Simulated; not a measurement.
# Molecular dynamics of Cd34Se25S9 with crystalline order left by the classical run (68 atoms)

Wanted: a short trajectory of Cd34Se25S9 with crystalline order left by the classical run (68 atoms) with its pair distributions.

Calculated with an electronic-structure code; Kohn-Sham DFT, PBE, PAW (set soft_2, large core), plane waves.

### Step 1. The structure

The cell holds 68 atoms: 34 Cd, 25 Se and 9 S. Its edges and angles: a = 12.336 Å, b = 12.336 Å, c = 12.336 Å, α = 90.0°, β = 90.0°, γ = 90.0°. It derives from Cd34Se25S9. 68 atoms (34 Cd, 25 Se, 9 S) placed at random at 5.38 g/cm³, melted at 2500 K for 10 ps at fixed volume with the Stillinger-Weber II-VI potential (Zhou et al., Phys. Rev. B 88, 085309 (2013)). Quenched from 2500 K to 300 K at 50 K/ps and fixed volume, held 5 ps, then minimised at fixed cell.

What the set-up can't give: The quench rate of 50 K/ps is orders of magnitude faster than experiment, which tends to freeze in extra defects. The starting topology of bonds comes from the classical model. The Brillouin zone is sampled at Γ only, in a cell whose shortest periodic width is 12 Å.

### Step 2. Dynamics started at 900 K

A Nosé–Hoover thermostat steers the temperature while disturbing the dynamics little. The time step is 2.0 fs.

The input, input.yaml:

```yaml
crystal:
  lattice:
    - [12.3356, 0.0, 0.0]
    - [0.0, 12.3356, 0.0]
    - [0.0, 0.0, 12.3356]
  atoms:
    - { symbol: Cd, position: [0.97974, 0.11102, 0.03763] }
    - { symbol: Cd, position: [0.80864, 0.61747, 0.27586] }
    - { symbol: Cd, position: [0.47972, 0.94368, 0.27638] }
    - { symbol: Cd, position: [0.4783, 0.61285, 0.27767] }
    - { symbol: Cd, position: [0.15175, 0.25084, 0.77378] }
    - { symbol: Cd, position: [0.49916, 0.23179, 0.74794] }
    - { symbol: Cd, position: [0.98048, 0.44156, 0.53298] }
    - { symbol: Cd, position: [0.1478, 0.6132, 0.28129] }
    - { symbol: Cd, position: [0.14597, 0.27578, 0.29691] }
    - { symbol: Cd, position: [0.81235, 0.27853, 0.2912] }
    - { symbol: Cd, position: [0.36356, 0.11538, 0.52675] }
    - { symbol: Cd, position: [0.64598, 0.44703, 0.53078] }
    - { symbol: Cd, position: [0.8024, 0.94178, 0.79224] }
    - { symbol: Cd, position: [0.32182, 0.16914, 0.04375] }
    - { symbol: Cd, position: [0.6431, 0.10242, 0.03937] }
    - { symbol: Cd, position: [0.14875, 0.94716, 0.28227] }
    - { symbol: Cd, position: [0.15135, 0.96707, 0.7753] }
    - { symbol: Cd, position: [0.98104, 0.77874, 0.5352] }
    - { symbol: Cd, position: [0.64054, 0.78401, 0.53629] }
    - { symbol: Cd, position: [0.97877, 0.77972, 0.02877] }
    - { symbol: Cd, position: [0.81187, 0.27492, 0.78657] }
    - { symbol: Cd, position: [0.81357, 0.61284, 0.78692] }
    - { symbol: Cd, position: [0.9834, 0.44102, 0.03366] }
    - { symbol: Cd, position: [0.48445, 0.2838, 0.28303] }
    - { symbol: Cd, position: [0.80176, 0.93751, 0.28146] }
    - { symbol: Cd, position: [0.96242, 0.11115, 0.5318] }
    - { symbol: Cd, position: [0.3151, 0.77898, 0.53622] }
    - { symbol: Cd, position: [0.64266, 0.44785, 0.03434] }
    - { symbol: Cd, position: [0.31718, 0.43828, 0.53056] }
    - { symbol: Cd, position: [0.31881, 0.42833, 0.03751] }
    - { symbol: Cd, position: [0.15694, 0.60616, 0.78571] }
    - { symbol: Cd, position: [0.44802, 0.90916, 0.84954] }
    - { symbol: Cd, position: [0.48414, 0.60182, 0.79302] }
    - { symbol: Cd, position: [0.32681, 0.77482, 0.02378] }
    - { symbol: Se, position: [0.81066, 0.11071, 0.16385] }
    - { symbol: Se, position: [0.98561, 0.60926, 0.9072] }
    - { symbol: Se, position: [0.64784, 0.90747, 0.94093] }
    - { symbol: Se, position: [0.65388, 0.63633, 0.92653] }
    - { symbol: Se, position: [0.33363, 0.10855, 0.83699] }
    - { symbol: Se, position: [0.48152, 0.43105, 0.6611] }
    - { symbol: Se, position: [0.47464, 0.77894, 0.6734] }
    - { symbol: Se, position: [0.15185, 0.78061, 0.1518] }
    - { symbol: Se, position: [0.14989, 0.11794, 0.15954] }
    - { symbol: Se, position: [0.78862, 0.10828, 0.66092] }
    - { symbol: Se, position: [0.98238, 0.94952, 0.9048] }
    - { symbol: Se, position: [0.14929, 0.43975, 0.1632] }
    - { symbol: Se, position: [0.97483, 0.94299, 0.40455] }
    - { symbol: Se, position: [0.64078, 0.27, 0.90798] }
    - { symbol: Se, position: [0.81274, 0.44309, 0.15877] }
    - { symbol: Se, position: [0.98538, 0.27201, 0.90674] }
    - { symbol: Se, position: [0.81137, 0.77949, 0.65964] }
    - { symbol: Se, position: [0.3182, 0.94607, 0.40848] }
    - { symbol: Se, position: [0.31429, 0.61093, 0.40909] }
    - { symbol: Se, position: [0.78804, 0.77885, 0.12872] }
    - { symbol: Se, position: [0.15043, 0.7827, 0.66287] }
    - { symbol: Se, position: [0.97826, 0.61237, 0.40589] }
    - { symbol: Se, position: [0.81219, 0.44375, 0.66017] }
    - { symbol: Se, position: [0.64349, 0.61665, 0.40704] }
    - { symbol: Se, position: [0.15148, 0.43363, 0.65866] }
    - { symbol: S, position: [0.64421, 0.28581, 0.4077] }
    - { symbol: S, position: [0.97626, 0.2768, 0.4131] }
    - { symbol: S, position: [0.48127, 0.44571, 0.15962] }
    - { symbol: S, position: [0.31923, 0.59866, 0.91337] }
    - { symbol: S, position: [0.58859, 0.12277, 0.56801] }
    - { symbol: S, position: [0.32127, 0.27704, 0.40734] }
    - { symbol: S, position: [0.48232, 0.11746, 0.16212] }
    - { symbol: S, position: [0.63723, 0.94488, 0.4082] }
    - { symbol: S, position: [0.48394, 0.77703, 0.15681] }
kpoints:
  mp_grid: { grid: [1, 1, 1] }
hamiltonian:
  xc: pbe
  pseudopotentials: { kind: paw, core: large }
scf:
  occupations: { method: fermi_dirac, width: 0.025 }
output:
  forces: true
md:
  timestep: 2.0
  n_steps: 47
  ensemble: nvt_nose_hoover
  temperature: 900
  initial_velocities: maxwell_boltzmann
  seed: 8501
```

Launch:

```
$ dft run input.yaml --threads 4 --pin off --max-ram 8192MiB --backend cpu --events-out ev --progress --plain --runs-dir out
```

Numbers of over 12 decimals in the logs are rounded to 6 here.

Log:

```text
Warning: md: disabling space-group detection — thermal motion breaks the input geometry's symmetry, so no spatial operation reduces the k-mesh or symmetrises the density; time reversal is kept, so that k and −k are solved as one point where they differ and the mesh holds both, and exact exchange and, on two spinor components, a DFT+U term hold to it where the run has them: [...]
Engine: dft, aarch64-unknown-linux-gnu
Pseudopotentials: kind: paw
Pseudopotential: Cd, paw, valence charge 20, recommended cutoff 420 eV (normal), Cd.paw
Pseudopotential: Se, paw, valence charge 6, recommended cutoff 420 eV (normal), Se.paw#standard-large-core
Pseudopotential: S, paw, valence charge 6, recommended cutoff 420 eV (normal), S.paw
[... 5 lines on functional and potentials left out ...]
Crystal: 68 atoms, lattice volume = 1877.072 Å³
Basis set: ecut = 420 eV, 36449 PW (Γ), exchange–correlation on 180×180×180 points (8 copies of the dense FFT grid, shifted against one another)
Bands: 531, of which v1, the nominal top of the filled ones, is band 442 counted from 1 (441 counted from 0)
Symmetry: 1 space group operations
k-points: 1
[... 7 lines on functional and potentials left out ...]
Initial density: superposition of atomic densities (chi_scale 0.1, normalization cell, long waves kept (reshape's long-wave potential 0.41 eV rms))
Initial wavefunctions: pseudopotential atomic-orbital guess
Functional: x = pbe(κ = 0.804, μ = 0.219515), c = pbe(β = 0.066725)
SCF iter   1: F=—  HF=-353258.415585 eV  |F-HF|=—  |Δ(HF+E_count)|=         —  Δρ=2.86e-2  dr2=2.93e1  ethr=3.10e-3  ⟨swp⟩=8.0  Hψ=2125  notcnv=0  defer=43
preconditioner: auto → Resta (q_TF=auto, 2.407 Å⁻¹)  ε∞=4.6  [insulator: Δε(μ)=0.280 eV  Ē_g=11.230 eV  σ=0.025 eV  W_gap=0.99  n_scr=460 (ndim 8)  ℏωp=21.2 eV  f_vac=0.072  D(μ)=0.77/eV (n_scr^D=0)  ε∞_Penn≈4.6]
SCF iter   2: F=—  HF=-353256.629166 eV  |F-HF|=—  |Δ(HF+E_count)|=    1.79e0  Δρ=1.83e-2  dr2=1.98e1  ethr=3.10e-3  ⟨swp⟩=3.0  Hψ=926  notcnv=0  defer=82
preconditioner: auto → LDOS  [insulator: Δε(μ)=0.176 eV  Ē_g=11.038 eV  σ=0.025 eV  W_gap=0.94  n_scr=460 (ndim 8)  ℏωp=21.2 eV  f_vac=0.079  D(μ)=4.49/eV (n_scr^D=6)  ε∞_Penn≈4.7  β→1.0]
SCF iter   3: F=—  HF=-353255.652985 eV  |F-HF|=—  |Δ(HF+E_count)|=   9.76e-1  Δρ=1.30e-2  dr2=1.58e1  ethr=2.23e-3  ⟨swp⟩=4.0  Hψ=739  notcnv=0  defer=82
SCF iter   4: F=—  HF=-353254.468482 eV  |F-HF|=—  |Δ(HF+E_count)|=    1.18e0  Δρ=4.46e-3  dr2=9.13e-1  ethr=1.78e-3  ⟨swp⟩=2.0  Hψ=635  notcnv=0  defer=82
SCF iter   5: F=—  HF=-353254.334652 eV  |F-HF|=—  |Δ(HF+E_count)|=   1.34e-1  Δρ=1.94e-3  dr2=1.88e-1  ethr=1.03e-4  ⟨swp⟩=3.0  Hψ=740  notcnv=0  defer=82
SCF iter   6: F=—  HF=-353254.329657 eV  |F-HF|=—  |Δ(HF+E_count)|=   4.99e-3  Δρ=1.42e-3  dr2=1.33e-1  ethr=2.12e-5  ⟨swp⟩=3.0  Hψ=735  notcnv=0  defer=82
SCF iter   7: F=—  HF=-353254.323567 eV  |F-HF|=—  |Δ(HF+E_count)|=   6.09e-3  Δρ=4.92e-4  dr2=1.20e-2  ethr=1.50e-5  ⟨swp⟩=2.0  Hψ=498  notcnv=0  defer=82
SCF iter   8: F=—  HF=-353254.322405 eV  |F-HF|=—  |Δ(HF+E_count)|=   1.16e-3  Δρ=2.61e-4  dr2=3.19e-3  ethr=1.36e-6  ⟨swp⟩=3.0  Hψ=768  notcnv=0  defer=82
SCF iter   9: F=—  HF=-353254.321869 eV  |F-HF|=—  |Δ(HF+E_count)|=   5.36e-4  Δρ=1.15e-4  dr2=7.32e-4  ethr=3.61e-7  ⟨swp⟩=2.0  Hψ=729  notcnv=0  defer=82
SCF iter  10: F=—  HF=-353254.321935 eV  |F-HF|=—  |Δ(HF+E_count)|=   6.56e-5  Δρ=5.89e-5  dr2=2.03e-4  ethr=8.27e-8  ⟨swp⟩=2.0  Hψ=729  notcnv=0  defer=82
SCF iter  11: F=—  HF=-353254.321980 eV  |F-HF|=—  |Δ(HF+E_count)|=   4.45e-5  Δρ=2.03e-5  dr2=1.86e-5  ethr=2.29e-8  ⟨swp⟩=2.0  Hψ=722  notcnv=0  defer=82
SCF iter  12: F=—  HF=-353254.327967 eV  |F-HF|=—  |Δ(HF+E_count)|=   5.99e-3  Δρ=8.57e-6  dr2=3.62e-6  ethr=2.11e-9  ⟨swp⟩=3.0  Hψ=854  notcnv=0  defer=82
SCF iter  13: F=—  HF=-353254.327967 eV  |F-HF|=—  |Δ(HF+E_count)|=   1.22e-7  Δρ=4.41e-6  dr2=7.94e-7  ethr=4.09e-10  ⟨swp⟩=3.0  Hψ=742  notcnv=0  defer=82
SCF iter  14: F=—  HF=-353254.327967 eV  |F-HF|=—  |Δ(HF+E_count)|=   4.08e-8  Δρ=1.86e-6  dr2=1.50e-7  ethr=8.98e-11  ⟨swp⟩=3.0  Hψ=741  notcnv=0  defer=82
SCF iter  15: F=-353254.327967 eV  HF=-353254.327967 eV  |F-HF|=2.66e-8  |Δ(HF+E_count)|=   3.14e-9  Δρ=8.73e-7  dr2=3.66e-8  ethr=7.69e-12  ⟨swp⟩=5.0  Hψ=1609  notcnv=0
SCF 1 converged in 15 iterations: F = -353254.327967 eV  dr2 = 3.66e-8
  greatest PAW one-centre occupation: 1.000 electrons in one spin orbital (limit 2), on the Cd atom at site 0 (counted from 0), in its partial waves of l = 0
md step     0: t =     0.00 fs  T =   900.0 K  F+E_penalty+E_count = -353254.32796675 eV  E_kin = 7.794378 eV  conserved = -353246.53358881 eV  (15 SCF iters)
[... from here on, the SCF cycles and remarks between the steps are left out ...]
md step     1: t =     2.00 fs  T =   902.1 K  F+E_penalty+E_count = -353254.34602846 eV  E_kin = 7.812476 eV  conserved = -353246.53355100 eV  (10 SCF iters)
md step     2: t =     4.00 fs  T =   900.0 K  F+E_penalty+E_count = -353254.32796907 eV  E_kin = 7.794500 eV  conserved = -353246.53345477 eV  (10 SCF iters)
md step     3: t =     6.00 fs  T =   893.9 K  F+E_penalty+E_count = -353254.27516681 eV  E_kin = 7.741835 eV  conserved = -353246.53330807 eV  (10 SCF iters)
md step     4: t =     8.00 fs  T =   884.1 K  F+E_penalty+E_count = -353254.18982965 eV  E_kin = 7.656722 eV  conserved = -353246.53311929 eV  (9 SCF iters)
md step     5: t =    10.00 fs  T =   870.9 K  F+E_penalty+E_count = -353254.07485980 eV  E_kin = 7.542117 eV  conserved = -353246.53289968 eV  (4 SCF iters)
md step     6: t =    12.00 fs  T =   854.6 K  F+E_penalty+E_count = -353253.93370316 eV  E_kin = 7.401539 eV  conserved = -353246.53266001 eV  (4 SCF iters)
md step     7: t =    14.00 fs  T =   835.9 K  F+E_penalty+E_count = -353253.77019000 eV  E_kin = 7.238907 eV  conserved = -353246.53240908 eV  (3 SCF iters)
md step     8: t =    16.00 fs  T =   815.0 K  F+E_penalty+E_count = -353253.58836988 eV  E_kin = 7.058364 eV  conserved = -353246.53215793 eV  (4 SCF iters)
md step     9: t =    18.00 fs  T =   792.6 K  F+E_penalty+E_count = -353253.39234981 eV  E_kin = 6.864115 eV  conserved = -353246.53191693 eV  (3 SCF iters)
md step    10: t =    20.00 fs  T =   769.0 K  F+E_penalty+E_count = -353253.18614435 eV  E_kin = 6.660272 eV  conserved = -353246.53169258 eV  (9 SCF iters)
md step    11: t =    22.00 fs  T =   744.9 K  F+E_penalty+E_count = -353252.97354994 eV  E_kin = 6.450724 eV  conserved = -353246.53149174 eV  (4 SCF iters)
md step    12: t =    24.00 fs  T =   720.4 K  F+E_penalty+E_count = -353252.75805685 eV  E_kin = 6.239048 eV  conserved = -353246.53131839 eV  (4 SCF iters)
md step    13: t =    26.00 fs  T =   696.1 K  F+E_penalty+E_count = -353252.54281492 eV  E_kin = 6.028475 eV  conserved = -353246.53116890 eV  (3 SCF iters)
md step    14: t =    28.00 fs  T =   672.2 K  F+E_penalty+E_count = -353252.33066522 eV  E_kin = 5.821923 eV  conserved = -353246.53103604 eV  (3 SCF iters)
md step    15: t =    30.00 fs  T =   649.2 K  F+E_penalty+E_count = -353252.12424456 eV  E_kin = 5.622098 eV  conserved = -353246.53090889 eV  (3 SCF iters)
md step    16: t =    32.00 fs  T =   627.2 K  F+E_penalty+E_count = -353251.92615581 eV  E_kin = 5.431667 eV  conserved = -353246.53077100 eV  (3 SCF iters)
md step    17: t =    34.00 fs  T =   606.6 K  F+E_penalty+E_count = -353251.73917417 eV  E_kin = 5.253464 eV  conserved = -353246.53060649 eV  (3 SCF iters)
md step    18: t =    36.00 fs  T =   587.8 K  F+E_penalty+E_count = -353251.56643424 eV  E_kin = 5.090668 eV  conserved = -353246.53041020 eV  (3 SCF iters)
md step    19: t =    38.00 fs  T =   571.2 K  F+E_penalty+E_count = -353251.41151611 eV  E_kin = 4.946893 eV  conserved = -353246.53018777 eV  (3 SCF iters)
md step    20: t =    40.00 fs  T =   557.3 K  F+E_penalty+E_count = -353251.27834519 eV  E_kin = 4.826092 eV  conserved = -353246.52995833 eV  (8 SCF iters)
md step    21: t =    42.00 fs  T =   546.4 K  F+E_penalty+E_count = -353251.17085153 eV  E_kin = 4.732219 eV  conserved = -353246.52976018 eV  (3 SCF iters)
md step    22: t =    44.00 fs  T =   539.1 K  F+E_penalty+E_count = -353251.09241214 eV  E_kin = 4.668680 eV  conserved = -353246.52963893 eV  (3 SCF iters)
md step    23: t =    46.00 fs  T =   535.5 K  F+E_penalty+E_count = -353251.04520203 eV  E_kin = 4.637717 eV  conserved = -353246.52962789 eV  (3 SCF iters)
[...]
md step    40: t =    80.00 fs  T =   760.1 K  F+E_penalty+E_count = -353252.41609982 eV  E_kin = 6.583049 eV  conserved = -353246.53304628 eV  (10 SCF iters)
md step    41: t =    82.00 fs  T =   764.0 K  F+E_penalty+E_count = -353252.40103558 eV  E_kin = 6.616203 eV  conserved = -353246.53281514 eV  (4 SCF iters)
md step    42: t =    84.00 fs  T =   764.9 K  F+E_penalty+E_count = -353252.36108466 eV  E_kin = 6.624473 eV  conserved = -353246.53249761 eV  (3 SCF iters)
md step    43: t =    86.00 fs  T =   763.4 K  F+E_penalty+E_count = -353252.30043824 eV  E_kin = 6.611722 eV  conserved = -353246.53213306 eV  (3 SCF iters)
md step    44: t =    88.00 fs  T =   760.1 K  F+E_penalty+E_count = -353252.22408529 eV  E_kin = 6.582666 eV  conserved = -353246.53176102 eV  (4 SCF iters)
md step    45: t =    90.00 fs  T =   755.4 K  F+E_penalty+E_count = -353252.13722955 eV  E_kin = 6.542294 eV  conserved = -353246.53141576 eV  (3 SCF iters)
md step    46: t =    92.00 fs  T =   750.0 K  F+E_penalty+E_count = -353252.04474605 eV  E_kin = 6.495328 eV  conserved = -353246.53112374 eV  (4 SCF iters)
md step    47: t =    94.00 fs  T =   744.3 K  F+E_penalty+E_count = -353251.95072887 eV  E_kin = 6.445762 eV  conserved = -353246.53090623 eV  (11 SCF iters)
SCF converged after 11 iterations
Free energy (F): -353251.950729 eV
Harris-Foulkes:  -353251.950729 eV  (|F-HF|=1.57e-8)
Internal energy: -353251.903337 eV  (E = F + TS)
E sigma→0 (E₀):  -353251.927033 eV
Entropy (-TS):   -0.047392 eV (-0.697 meV/atom)
Fermi energy:    6.718002 eV
--- Per-component energies (eV) ---
  E_band       = -17844.578138
  E_kinetic    = 20653.667369
  E_local      = -143168.270897  (includes V_loc(G=0)·N_el)
  E_nonlocal   = 2731.007578
  E_hartree    = 65462.122394
  E_xc         = -11644.396713
  E_vxc        = -10362.229710  (∫ρ·V_xc dr)
  E_paw        = -199345.700149  (= ΣΔE_a)
  E_vpaw       = -18623.002587  (= ΣTr[D̂ρ^β])
  E_aug_tail   = 0.000487  (compensation charges beyond the density's cutoff)
  E_ewald      = -87940.333405
  E_smearing   = -0.047392  (= −TS)
  E_closure    = -0.000000  (closes the sum)
  Σ components = -353251.950729   (vs F -353251.950729, Δ=0.00e0)
--- Forces (eV/Å), atoms counted from 1 ---
  atom   1  Cd     0.10310156     0.03947704    -0.64148479
  atom   2  Cd    -0.02321552    -0.53042191     0.81359982
  atom   3  Cd     0.01451450     0.70468877     0.24409526
  atom   4  Cd    -0.20086796    -0.62596310     0.03333263
  atom   5  Cd    -0.43869587     0.66245265    -0.40107133
  atom   6  Cd     0.01492952    -0.85990043    -1.18237733
  atom   7  Cd    -0.12908605     0.11085652     0.00078352
  atom   8  Cd     0.32456459    -0.27737376    -0.22496859
  atom   9  Cd    -0.12585688     0.34134232     0.08702696
  atom  10  Cd    -0.53738498     0.44567102     0.64346423
  atom  11  Cd     0.73877804     0.99807815    -0.05888345
  atom  12  Cd     0.08618000     0.32442762    -0.02660337
  atom  13  Cd     0.08543304     0.13180480    -0.14521156
  atom  14  Cd     0.86543663    -0.19296322     0.49715280
[...]
atom  67  S      0.15771359    -0.06686137    -0.09217433
  atom  68  S      0.46844606     0.16272325    -0.02901403
  max |Σ_I F_I| component: 1.39e-5 eV/Å
--- MD trajectory: 47 steps, t = 0.0 → 94.0 fs ---
  final state: T = 744.3 K   F+E_penalty+E_count = -353251.95072887 eV   E_kin = 6.445762 eV
  conserved energy: peak-to-peak 3.961e-3 eV (5.825e-5 eV/atom) over 94.0 fs
```

It took 12 min on 4 threads of Arm Neoverse V2, shared host; peak memory 3.1 GiB.

The program notes that potentials were chosen by core size and it switched symmetry off.

Rows from the run:

| time (fs) | T (K) | potential (meV/atom) | conserved (meV/atom) |
| --- | --- | --- | --- |
| 0.0 | 900 | 0.0 | 0.00 |
| 6.0 | 894 | 0.8 | 0.00 |
| 12.0 | 855 | 5.8 | 0.01 |
| 18.0 | 793 | 13.8 | 0.02 |
| 26.0 | 696 | 26.3 | 0.04 |
| 32.0 | 627 | 35.3 | 0.04 |
| 38.0 | 571 | 42.9 | 0.05 |
| 44.0 | 539 | 47.6 | 0.06 |
| 50.0 | 540 | 48.3 | 0.05 |
| 56.0 | 570 | 45.5 | 0.04 |
| 62.0 | 618 | 40.6 | 0.04 |
| 68.0 | 677 | 34.8 | 0.02 |
| 76.0 | 743 | 28.9 | 0.01 |
| 82.0 | 764 | 28.3 | 0.01 |
| 88.0 | 760 | 30.9 | 0.03 |
| 94.0 | 744 | 35.0 | 0.04 |

Mean square displacement from the first frame to the last: Cd 0.10 Å², Se 0.099 Å², S 0.063 Å².

The mean square displacement by time lag:

| time lag (fs) | Cd (Å²) | S (Å²) | Se (Å²) |
| --- | --- | --- | --- |
| 2.0 | 6.4e-5 | 2.2e-4 | 8.1e-5 |
| 4.0 | 2.5e-4 | 8.9e-4 | 3.2e-4 |
| 6.0 | 5.7e-4 | 0.00199 | 7.2e-4 |
| 8.0 | 0.00101 | 0.00350 | 0.00127 |
| 10.0 | 0.00157 | 0.00540 | 0.00197 |
| 12.0 | 0.00225 | 0.00765 | 0.00282 |
| 14.0 | 0.00305 | 0.0102 | 0.00379 |
| 16.0 | 0.00396 | 0.0131 | 0.00490 |
| 18.0 | 0.00498 | 0.0162 | 0.00613 |
| 20.0 | 0.00612 | 0.0195 | 0.00748 |
| 22.0 | 0.00736 | 0.0230 | 0.00894 |
| 24.0 | 0.00870 | 0.0266 | 0.0105 |
| 26.0 | 0.0101 | 0.0302 | 0.0122 |
| 28.0 | 0.0117 | 0.0339 | 0.0139 |
| 30.0 | 0.0133 | 0.0375 | 0.0157 |
| 32.0 | 0.0150 | 0.0410 | 0.0176 |
| 34.0 | 0.0168 | 0.0444 | 0.0196 |
| 36.0 | 0.0187 | 0.0476 | 0.0216 |
| 38.0 | 0.0207 | 0.0506 | 0.0237 |
| 40.0 | 0.0228 | 0.0533 | 0.0259 |
| 42.0 | 0.0249 | 0.0558 | 0.0280 |
| 44.0 | 0.0271 | 0.0580 | 0.0303 |
| 46.0 | 0.0294 | 0.0599 | 0.0326 |
| 48.0 | 0.0318 | 0.0615 | 0.0349 |

Over the second half of 94 fs the temperature averages 676 K, rising from about 556 to 756 K (means over the first and last quarter of that half). The conserved energy stays within 0.058 meV/atom, peak to peak. From first frame to last Cd has the largest mean square displacement, 0.10 Å² at the end; the farthest move is 0.56 Å. The mean temperature of 676 K lies well off the 900 K of the input, so the thermostat hasn't yet brought the run to equilibrium. The run spans 0.09 ps, too short for its means to be equilibrium values.

(Part 1 of 2 ends here.)

[Logs are printed without paths, hosts, clocks, repeated set-up lines and the standing remarks that a program may print on its own settings, such as how far it seeks lower states.]

[Hosts, paths, dates, database ids (printed as entryN), source tags and the programs' standing remarks are cut or masked in the printed files.]
